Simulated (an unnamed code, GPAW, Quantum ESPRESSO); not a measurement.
# Angle-resolved view of monolayer LiC12, part 7 of 9

Wanted: the bands by layer, the work function or ionisation potential, and valence spectra of monolayer LiC12.

unnamed code, Quantum ESPRESSO 7.5 and GPAW 26.7.0; DFT, LDA, plane-wave PAW, default files, scalar-relativistic (the session's first sound run).

So far, work function, upper face (eV): step 3 (relaxation, LDA) 3.63; step 4 (layer-resolved bands, DOS and potential, LDA) 3.63; step 6 (Quantum ESPRESSO: planar potential) 3.64.

**9. GPAW, plane waves**

This step: DFT, LDA, PAW datasets of GPAW, plane waves, scalar-relativistic (GPAW 26.7.0).

GPAW, with its own PAW datasets and plane waves, is a further check on the main run's cell.

run.py reads:

```python
import json
import numpy as np
from ase import Atoms
from ase.parallel import paropen
from gpaw import GPAW, PW, FermiDirac, Mixer, MixerDif, setup_paths

atoms = Atoms(['C', 'C', 'C', 'C', 'C', 'C', 'Li', 'C', 'C', 'C', 'C', 'C', 'C'],
              cell=[[4.251004, -0.0, -0.0], [-2.125502, 3.681478, -0.0], [-0.0, -0.0, 18.716847]],
              scaled_positions=[[1.0, 0.333347, 0.593712], [0.333347, -0.0, 0.593712], [0.666653, 0.666653, 0.593712], [1.0, 0.666653, 0.593712], [0.666653, -0.0, 0.593712], [0.333347, 0.333347, 0.593712], [-0.0, 0.0, 0.5], [1.0, 0.666653, 0.406288], [0.666653, 0.0, 0.406288], [0.333347, 0.333347, 0.406288], [1.0, 0.333347, 0.406288], [0.333347, 0.0, 0.406288], [0.666653, 0.666653, 0.406288]],
              pbc=(True, True, True))
params = dict(mode=PW(500),
              xc='LDA',
              kpts={'size': (12, 12, 1), 'gamma': True},
              occupations=FermiDirac(0.05),
              nbands=-11,
              maxiter=200,
              txt='gs.txt',
              mixer=Mixer(0.05, 8, 80))
atoms.calc = calc = GPAW(**params)
atoms.get_potential_energy()
ef = calc.get_fermi_level()
nk, ns = len(calc.get_ibz_k_points()), calc.get_number_of_spins()
out = dict(free=atoms.get_potential_energy(force_consistent=True), ef=ef, nel=calc.get_number_of_electrons(), cell=atoms.cell[:], frac=atoms.get_scaled_positions(wrap=False),
           eig=[[calc.get_eigenvalues(k, s) for k in range(nk)] for s in range(ns)], forces=atoms.get_forces(apply_constraint=False))
out['v'] = calc.get_electrostatic_potential().mean(axis=(0, 1))
out['site_potential'] = calc.get_atomic_electrostatic_potentials()
dos = calc.dos(shift_fermi_level=False)
e = ef + np.arange(-30, 12, 0.05)
out['e'], out['dos'] = e - ef, dos.raw_dos(e, width=0.15)
kpts = [[0.333333, 0.333333, 0.0], [0.3125, 0.3125, 0.0], [0.291667, 0.291667, 0.0], [0.270833, 0.270833, 0.0], ..., [0.354167, 0.291667, 0.0]]  # list cut here
bands = calc.fixed_density(kpts=kpts, symmetry='off', txt='bands.txt', convergence={'bands': -2})
out['band_e'] = [[bands.get_eigenvalues(k, s) for k in range(len(kpts))] for s in range(ns)]
bands.write('bands.gpw', mode='all')
with paropen('out.json', 'w') as f:
    json.dump(out, f, default=lambda a: a.tolist())
```

The run is started by

```sh
> OMP_NUM_THREADS=1 mpirun -n 4 gpaw python run.py > run.log
```

Numbers of over 12 decimals in the logs are rounded to 6 here.

What it wrote:

```text
__  _  _
 | _ |_)|_||  |
 |__||  | ||/\| - 26.7.0

units:  Angstrom and eV
cores:  4
OpenMP: True

Versions:

Paths:

Git-hashes:

OMP_NUM_THREADS: 1

Environment variables:
  GPAW_CPUPY:          False
  GPAW_DEBUG:          False
  GPAW_MPI_BACKEND:    cgpaw
  GPAW_MPI_OPTIONS:    None
  GPAW_NO_C_EXTENSION: False
  GPAW_NO_GPU_MPI:     False
  GPAW_TRACE:          False
  GPAW_USE_GPUS:       False

Input parameters:
  mode=PW(ecut=500.0),
  kpts=MonkhorstPack(size=(12, 12, 1), gamma=True),
  maxiter=200,
  mixer=Pulay(name='pulay', nmaxold=8, beta=0.05, weight=80, sigma=0.015, g_ss=None),
  nbands=-11,
  occupations=Occupations(name='fermi-dirac', width=0.05, fixmagmom=False),
  xc=XC(name='LDA')

Diagonalizing LCAO Hamiltonian
Converting LCAO to pw mode

          C C   CC
           C  C

       Li
            C   C
          CC  C  C

Atoms  # Å, Bohr magnetons
|    | symbol |        x |        y |         z |    initial magnetic moments |
|----|--------|----------|----------|-----------|-----------------------------|
|  0 |      C | 3.542474 | 1.227210 | 11.112417 | ( 0.0000,  0.0000,  0.0000) |
|  1 |      C | 1.417059 | 0.000000 | 11.112417 | ( 0.0000,  0.0000,  0.0000) |
|  2 |      C | 1.416972 | 2.454268 | 11.112417 | ( 0.0000,  0.0000,  0.0000) |
|  3 |      C | 2.834032 | 2.454268 | 11.112417 | ( 0.0000,  0.0000,  0.0000) |
|  4 |      C | 2.833945 | 0.000000 | 11.112417 | ( 0.0000,  0.0000,  0.0000) |
|  5 |      C | 0.708530 | 1.227210 | 11.112417 | ( 0.0000,  0.0000,  0.0000) |
|  6 |     Li | 0.000000 | 0.000000 |  9.358424 | ( 0.0000,  0.0000,  0.0000) |
|  7 |      C | 2.834032 | 2.454268 |  7.604430 | ( 0.0000,  0.0000,  0.0000) |
|  8 |      C | 2.833945 | 0.000000 |  7.604430 | ( 0.0000,  0.0000,  0.0000) |
|  9 |      C | 0.708530 | 1.227210 |  7.604430 | ( 0.0000,  0.0000,  0.0000) |
| 10 |      C | 3.542474 | 1.227210 |  7.604430 | ( 0.0000,  0.0000,  0.0000) |
| 11 |      C | 1.417059 | 0.000000 |  7.604430 | ( 0.0000,  0.0000,  0.0000) |
| 12 |      C | 1.416972 | 2.454268 |  7.604430 | ( 0.0000,  0.0000,  0.0000) |

Unit cell  # Å
| periodic |         x |         y |         z |   lengths |     angles |
|----------|-----------|-----------|-----------|-----------|------------|
|      yes |  4.251004 | -0.000000 | -0.000000 |  4.251004 |  90.000000 |
|      yes | -2.125502 |  3.681478 | -0.000000 |  4.251004 |  90.000000 |
|      yes | -0.000000 | -0.000000 | 18.716847 | 18.716847 | 119.999996 |

Number of symmetries: 8
Symmetry operations  # r_c * U_cc + t_c -> r_c
|   | kind |            matrix            |
|---|------|------------------------------|
| 0 |  E   |  1, 0, 0,  0, 1, 0,  0, 0, 1 |
| 1 |  σ   |  1, 0, 0,  0, 1, 0,  0, 0,-1 |
| 2 |  σ   |  1, 0, 0, -1,-1, 0,  0, 0, 1 |
| 3 |  C2  |  1, 0, 0, -1,-1, 0,  0, 0,-1 |
| 4 |  σ   | -1, 0, 0,  1, 1, 0,  0, 0, 1 |
| 5 |  C2  | -1, 0, 0,  1, 1, 0,  0, 0,-1 |
| 6 |  C2  | -1, 0, 0,  0,-1, 0,  0, 0, 1 |
| 7 |  i   | -1, 0, 0,  0,-1, 0,  0, 0,-1 |

BZ-sampling:
  Number of BZ points: 144
  Number of IBZ points: 43

  Monkhorst-Pack size: [12, 12, 1]
  Monkhorst-Pack shift: [0.041667, 0.041667, 0.0]

K-points  # in reciprocal-cell coordinates
|     |                                coordinates |     weight |
|-----|--------------------------------------------|------------|
|   0 | ( -0.00000000,  -0.00000000,   0.00000000) | 0.00694444 |
|   1 | ( -0.00000000,   0.08333333,   0.00000000) | 0.01388889 |
|   2 | ( -0.00000000,   0.16666667,   0.00000000) | 0.01388889 |
|   3 | ( -0.00000000,   0.25000000,   0.00000000) | 0.01388889 |
|   4 | ( -0.00000000,   0.33333333,   0.00000000) | 0.01388889 |
|   5 | ( -0.00000000,   0.41666667,   0.00000000) | 0.01388889 |
|   6 | ( -0.00000000,   0.50000000,   0.00000000) | 0.00694444 |
|   7 | (  0.08333333,  -0.00000000,   0.00000000) | 0.02777778 |
|   8 | (  0.08333333,   0.08333333,   0.00000000) | 0.02777778 |
|   9 | (  0.08333333,   0.16666667,   0.00000000) | 0.02777778 |
| ... |                                            |            |
|  42 | (  0.50000000,   0.50000000,   0.00000000) | 0.01388889 |

Plane wave coefficients: 7482
Cutoff: 500.0 eV

Spin-components: 1 (collinear spins)
Bands:           35
Projectors:      63
Spin-degeneracy: 2
Datatype:        complex128

  Storage: CPU
  Wave functions: 179_227_440 bytes (44_806_860 per core)
  Projectors: 153_623_520 bytes (38_405_880 per core)

Parallelization:
  kpt:    4
  domain: 1
  band:   1

Density:
  Valence electrons: 49.0
  Components: 1
  Grid points: [24 24 98]
  Charge: 0.0  # |e|

Potential:
  Grid points: [24 24 98]

species:
  C:
    name:    Carbon
    Z:       6.0
    valence: 4
    core:    2
    charge:  0.0  # [|e|]
    file:    C.LDA.gz
    compensation charges:
      type: gauss
      rc: 0.20  # [Å]
      lmax: 2
    cutoffs:
      filter: 1.14  # [Å]
      core: 1.14  # [Å]
    projectors
    | kind |    occ | energy [eV] | rcut [Å] |
    |------|--------|-------------|----------|
    |   2s |  2.000 |     -13.639 |    0.635 |
    |   2p |  2.000 |      -5.414 |    0.635 |
    |    s |        |      13.573 |    0.635 |
    |    p |        |      21.797 |    0.635 |
    |    d |        |       0.000 |    0.635 |

    Using partial waves for C as LCAO basis

  Li:
    name:    Lithium
    Z:       3.0
    valence: 1
    core:    2
    charge:  0.0  # [|e|]
    file:    Li.LDA.gz
    compensation charges:
      type: gauss
      rc: 0.33  # [Å]
      lmax: 2
    cutoffs:
      filter: 1.91  # [Å]
      core: 2.55  # [Å]
    projectors
    | kind |    occ | energy [eV] | rcut [Å] |
    |------|--------|-------------|----------|
    |   2s |  1.000 |      -2.874 |    1.058 |
    |   2p |  0.000 |      -1.126 |    1.058 |
    |    s |        |      24.338 |    1.058 |

    Using partial waves for Li as LCAO basis

Reference energy: -12425.239249  # eV

eigensolver:
  PPCG
  Converge bands: occupied
  niter=2

density mixing:
  Pulay-Mixer
  Linear mixing parameters: 0.05
  Old densities: 8
  Fourier metric: weight=80, sigma=0.015

occupation numbers:
  Fermi-Dirac:
    width: 0.0500  # eV

poisson solver:
  ecut: 4000.0  # eV

xc functional:
  name: None

convergence criteria:
- Maximum [total energy] change in last 3 cyles: 0.0005 eV / valence electron
- Maximum integral of absolute [dens]ity change: 0.0001 electrons / valence electron
- Maximum integral of absolute [eigenst]ate change: 4e-08 eV^2 / valence electron
maximum number of iterations: 200

SCF iterations
|iter     |      energy | eigst |  dens |
|---------|-------------|-------|-------|
|iter:   1| -130.657972 | +0.50 |       |
|iter:   2| -129.763761 | -1.07 | -0.75 |
|iter:   3| -123.712523 | -0.65 | -0.78 |
|iter:   4| -123.633438 | -2.16 | -1.48 |
|iter:   5| -123.650302 | -2.66 | -1.50 |
|iter:   6| -123.658629 | -3.18 | -1.88 |
|iter:   7| -123.653211c| -3.25 | -1.96 |
|iter:   8| -123.653194c| -4.44 | -2.85 |
|iter:   9| -123.653368c| -4.84 | -2.89 |
|iter:  10| -123.653363c| -5.62 | -3.50 |
|iter:  11| -123.653366c| -6.20 | -3.69 |
|iter:  12| -123.653366c| -7.30 | -4.31c|
|iter:  13| -123.653366c| -7.58c| -4.35c|

Converged in 13 steps
Energy contributions relative to reference atoms: (reference = -12425.239249)

Energy contributions:
  Kinetic:         129.028834
  Coulomb:        -124.114195
  Zero:              0.114656
  External:          0.000000
  Xc:             -128.674631
  Entropy:          -0.016060
  Spinorbit:         0.000000
  ----------------------------
  Free energy:    -123.661396
  Extrapolated:   -123.653366

dipole moment: (-18.006598, -31.188348, 0.000069)  # |e|*Ang

Fermi level: 0.448
Eigenvalues  # (at kpt = [-0.000, -0.000, 0.000])
| band index |      eig [eV] | occ [0-2] |
|------------|---------------|-----------|
|          0 |       -20.167 |     2.000 |
|        ... |               |           |
|         20 |        -1.547 |     2.000 |
|         21 |        -1.547 |     2.000 |
|         22 |        -1.042 |     2.000 |
|         23 |        -1.042 |     2.000 |
|         24 |        -0.584 |     2.000 |
|         25 |        -0.584 |     2.000 |
|         26 |        -0.398 |     2.000 |
|         27 |        -0.398 |     2.000 |
|         28 |         2.723 |     0.000 |
|         29 |         3.531 |     0.000 |
|         30 |         4.119 |     0.000 |
|         31 |         5.387 |     0.000 |
|         32 |         7.706 |     0.000 |
|         33 |        10.678 |     0.000 |
|         34 |        10.911 |     0.000 |

No gap
No difference between direct/indirect transitions

Forces  # eV/Ang
|        x |        y |        z |
|----------|----------|----------|
| -0.00398 |  0.00690 |  0.06072 |  # C    0
|  0.00796 | -0.00000 |  0.06072 |  # C    1
| -0.00398 | -0.00690 |  0.06072 |  # C    2
|  0.00398 | -0.00690 |  0.06072 |  # C    3
| -0.00796 |  0.00000 |  0.06072 |  # C    4
|  0.00398 |  0.00690 |  0.06072 |  # C    5
| -0.00000 |  0.00000 |  0.00000 |  # Li   6
|  0.00398 | -0.00690 | -0.06072 |  # C    7
| -0.00796 |  0.00000 | -0.06072 |  # C    8
|  0.00398 |  0.00690 | -0.06072 |  # C    9
| -0.00398 |  0.00690 | -0.06072 |  # C   10
|  0.00796 | -0.00000 | -0.06072 |  # C   11
| -0.00398 | -0.00690 | -0.06072 |  # C   12

  Init:     3.404  # ╸
  Forces:   0.814  #

Max RSS: 437.090  # MiB
```

Hardware: 4 MPI ranks of Intel Xeon Platinum 8488C (Sapphire Rapids), shared host.

This step gave:

```yaml
free_energy: -123.6614 eV
fermi_energy: 0.4479 eV
work_function_upper_face: 3.629 eV
work_function_lower_face: 3.629 eV
dos_at_the_fermi_level: 1.939 states/eV/cell
```

A(k,E), total over k along the path and E. Zero: Fermi level.

Values in eV⁻¹, 12 rows by 16 columns, each cell a mean:
```
3.1 1.7 0.9 1.1 1.1 1.3 1.7 1.6 1.1 1.2 1.6 1.1 0.0 0.0 0.2 2.5
0.4 2.2 2.3 0.6 0.8 1.0 1.0 1.0 1.0 0.9 1.1 0.1 0.0 0.1 0.9 0.6
0.0 0.1 1.6 2.5 1.0 0.1 0.1 0.1 0.4 1.2 0.4 0.1 0.2 0.9 0.9 0.0
0.0 0.0 0.1 1.1 2.5 1.5 0.1 0.5 2.0 1.5 1.3 1.5 1.6 1.0 0.1 0.0
0.0 0.0 0.0 0.1 0.7 2.3 2.7 2.5 1.7 0.9 0.6 0.4 0.3 0.1 0.0 0.0
0.0 0.0 0.0 0.0 0.1 1.4 3.8 3.0 0.5 0.1 0.1 0.0 0.0 0.0 0.0 0.0
0.0 0.0 0.0 0.1 1.3 2.2 1.6 2.1 2.2 1.0 0.4 0.1 0.1 0.0 0.0 0.0
0.0 0.1 0.2 1.7 2.3 0.9 0.5 0.5 1.6 1.9 1.3 1.1 1.0 0.9 0.1 0.0
0.1 0.8 2.1 2.3 2.1 3.7 3.5 3.6 3.1 1.6 1.3 1.0 1.0 1.1 0.9 0.2
2.3 2.5 2.8 2.2 2.1 0.2 0.1 0.1 0.9 3.0 2.3 1.0 0.2 0.3 1.4 2.4
4.9 3.4 1.1 1.4 0.2 0.0 0.0 0.0 0.1 0.6 2.2 2.5 2.2 2.3 3.3 4.7
4.7 4.6 2.3 0.8 0.0 0.0 0.0 0.0 0.0 0.1 1.4 3.7 6.5 7.3 6.3 4.9
```
Columns: k along the path (Å⁻¹) from 0 to 2.33; rows upwards: E (eV) from -7.7 to 3.7.

Peaks of A(k,E) at the labelled points: for each region the eleven nearest the zero at most, each over 6 % of that point's highest, and the highest may be left out; weight and spread sum the levels within three half widths or 0.3 eV, so near peaks share levels. Peaks of the spectral function, the first 40 of 61 rows:

| point | weight on | E (eV) | A (1/eV) | weight near the peak | rms spread of levels (eV) |
| --- | --- | --- | --- | --- | --- |
| K | total | -6.9 | 19.27 | 6 | 0.044 |
| K | total | -6.44 | 9.802 | 3 | 0.064 |
| K | total | -5.82 | 4.846 | 1 | 0 |
| K | total | -5.52 | 8.349 | 3 | 0.144 |
| K | total | 3.24 | 8.22 | 2 | 0 |
| K | total | 3.56 | 4.841 | 1 | 0 |
| K | top | -6.9 | 8.248 | 2.582 | 0.044 |
| K | top | -6.44 | 2.94 | 0.867 | 0.064 |
| K | top | -5.82 | 1.517 | 0.31 | 0 |
| K | top | -5.52 | 2.641 | 0.942 | 0.144 |
| K | top | 3.24 | 2.273 | 0.55 | 0 |
| K | top | 3.56 | 1.415 | 0.291 | 0 |
| K | middle | -6.94 | 0.185 | 0.044 | 0.039 |
| K | middle | -6.44 | 1.082 | 0.347 | 0.062 |
| K | middle | -5.82 | 0.217 | 0.043 | 0 |
| K | middle | -5.52 | 0.293 | 0.112 | 0.149 |
| K | middle | 3.24 | 0.923 | 0.23 | 0 |
| K | middle | 3.56 | 0.37 | 0.077 | 0 |
| Γ | total | -4.08 | 15.72 | 4 | 0.008 |
| Γ | total | -2 | 8.238 | 2 | 0 |
| Γ | total | -1.5 | 8.408 | 2 | 0 |
| Γ | total | -1.02 | 9.458 | 4 | 0.093 |
| Γ | total | -0.86 | 9.316 | 4 | 0.093 |
| Γ | total | 2.28 | 4.032 | 1 | 0 |
| Γ | total | 3.08 | 4.095 | 1 | 0 |
| Γ | top | -4.08 | 7.346 | 1.87 | 0.008 |
| Γ | top | -2 | 2.555 | 0.617 | 0 |
| Γ | top | -1.48 | 2.777 | 0.658 | 0 |
| Γ | top | -1.02 | 3.408 | 1.448 | 0.093 |
| Γ | top | -0.86 | 3.374 | 1.448 | 0.093 |
| Γ | top | 2.28 | 1.336 | 0.332 | 0 |
| Γ | top | 3.08 | 1.619 | 0.402 | 0 |
| Γ | middle | -2 | 0.865 | 0.214 | 0 |
| Γ | middle | -1.5 | 0.576 | 0.14 | 0 |
| Γ | middle | -1.02 | 0.181 | 0.067 | 0.093 |
| Γ | middle | -0.86 | 0.161 | 0.067 | 0.093 |
| Γ | middle | 2.28 | 0.837 | 0.211 | 0 |
| M | total | -7.5 | 17.21 | 6 | 0.085 |
| M | total | -7.12 | 6.878 | 2 | 0.046 |
| M | total | -6.44 | 4.652 | 2 | 0.117 |

From the Fermi level. The planar mean, electrostatic potential by z:

| z (Å) | planar mean, electrostatic potential (eV) |
| --- | --- |
| 0.0 | 3.63 |
| 0.5 | 3.63 |
| 1.0 | 3.63 |
| 1.5 | 3.63 |
| 2.0 | 3.63 |
| 2.5 | 3.63 |
| 3.0 | 3.63 |
| 3.5 | 3.63 |
| 4.0 | 3.63 |
| 4.5 | 3.63 |
| 5.0 | 3.62 |
| 5.5 | 3.58 |
| 6.0 | 3.35 |
| 6.5 | 1.98 |
| 7.0 | -5.70 |
| 7.5 | -33.6 |
| 8.0 | -15.1 |
| 8.5 | -0.988 |
| 9.0 | -0.0573 |
| 9.5 | -0.539 |
| 10.0 | 0.104 |
| 10.5 | -5.99 |
| 11.0 | -33.4 |
| 11.5 | -15.2 |
| 12.0 | 0.0782 |
| 12.5 | 3.03 |
| 13.0 | 3.53 |
| 13.5 | 3.61 |
| 14.0 | 3.63 |
| 14.5 | 3.63 |
| 15.0 | 3.63 |
| 15.5 | 3.63 |
| 16.0 | 3.63 |
| 16.5 | 3.63 |
| 17.0 | 3.63 |
| 17.5 | 3.63 |
| 18.0 | 3.63 |
| 18.5 | 3.63 |

The DOS has structure finer than the step of the table below, so its rows give means over 1 eV, whole bins alone (the curve runs from -21.9 to 6 eV). Peaks (eV: height): -9.5: 4.94, -8.5: 7.59, -7.5: 7.25, -7.0: 5.21, -6.3: 5.23, -5.5: 4.87, 5.1: 4.81.

Table of DOS by E, zero at the Fermi level; means over each step:

E (eV), DOS (states/eV/cell) and a bar:
```
      -21       0.17 
      -20       1.81 ##########
      -19       1.89 ##########
      -18       1.84 ##########
      -17       1.96 ###########
      -16       2.15 ############
      -15       1.75 #########
      -14       1.99 ###########
      -13       2.16 ############
      -12       1.98 ###########
      -11       2.23 ############
      -10       2.23 ############
       -9       3.49 ####################
       -8       5.24 ##############################
       -7       4.80 ###########################
       -6       3.93 ######################
       -5       3.51 ####################
       -4       2.85 ################
       -3       1.52 ########
       -2       0.49 ##
       -1       0.33 #
        0       1.71 #########
        1       2.01 ###########
        2       1.70 #########
        3       2.30 #############
        4       3.17 ##################
        5       3.46 ###################
```

Levels are drawn here with a half width of 0.08 eV, so heights of A(k,E) don't compare between steps with other widths.

(Part 7 of 9 ends here.)

[Logs are printed without paths, hosts, clocks, repeated set-up lines and the standing remarks that a program may print on its own settings, such as how far it seeks lower states.]

[Hosts, paths, dates, database ids (printed as entryN), source tags and the programs' standing remarks are cut or masked in the printed files.]

[Maps of the electrostatic potential energy from the unnamed code leave out the sawtooth potential of an applied field or a dipole correction, so their vacuum need not be flat; work functions include it.]
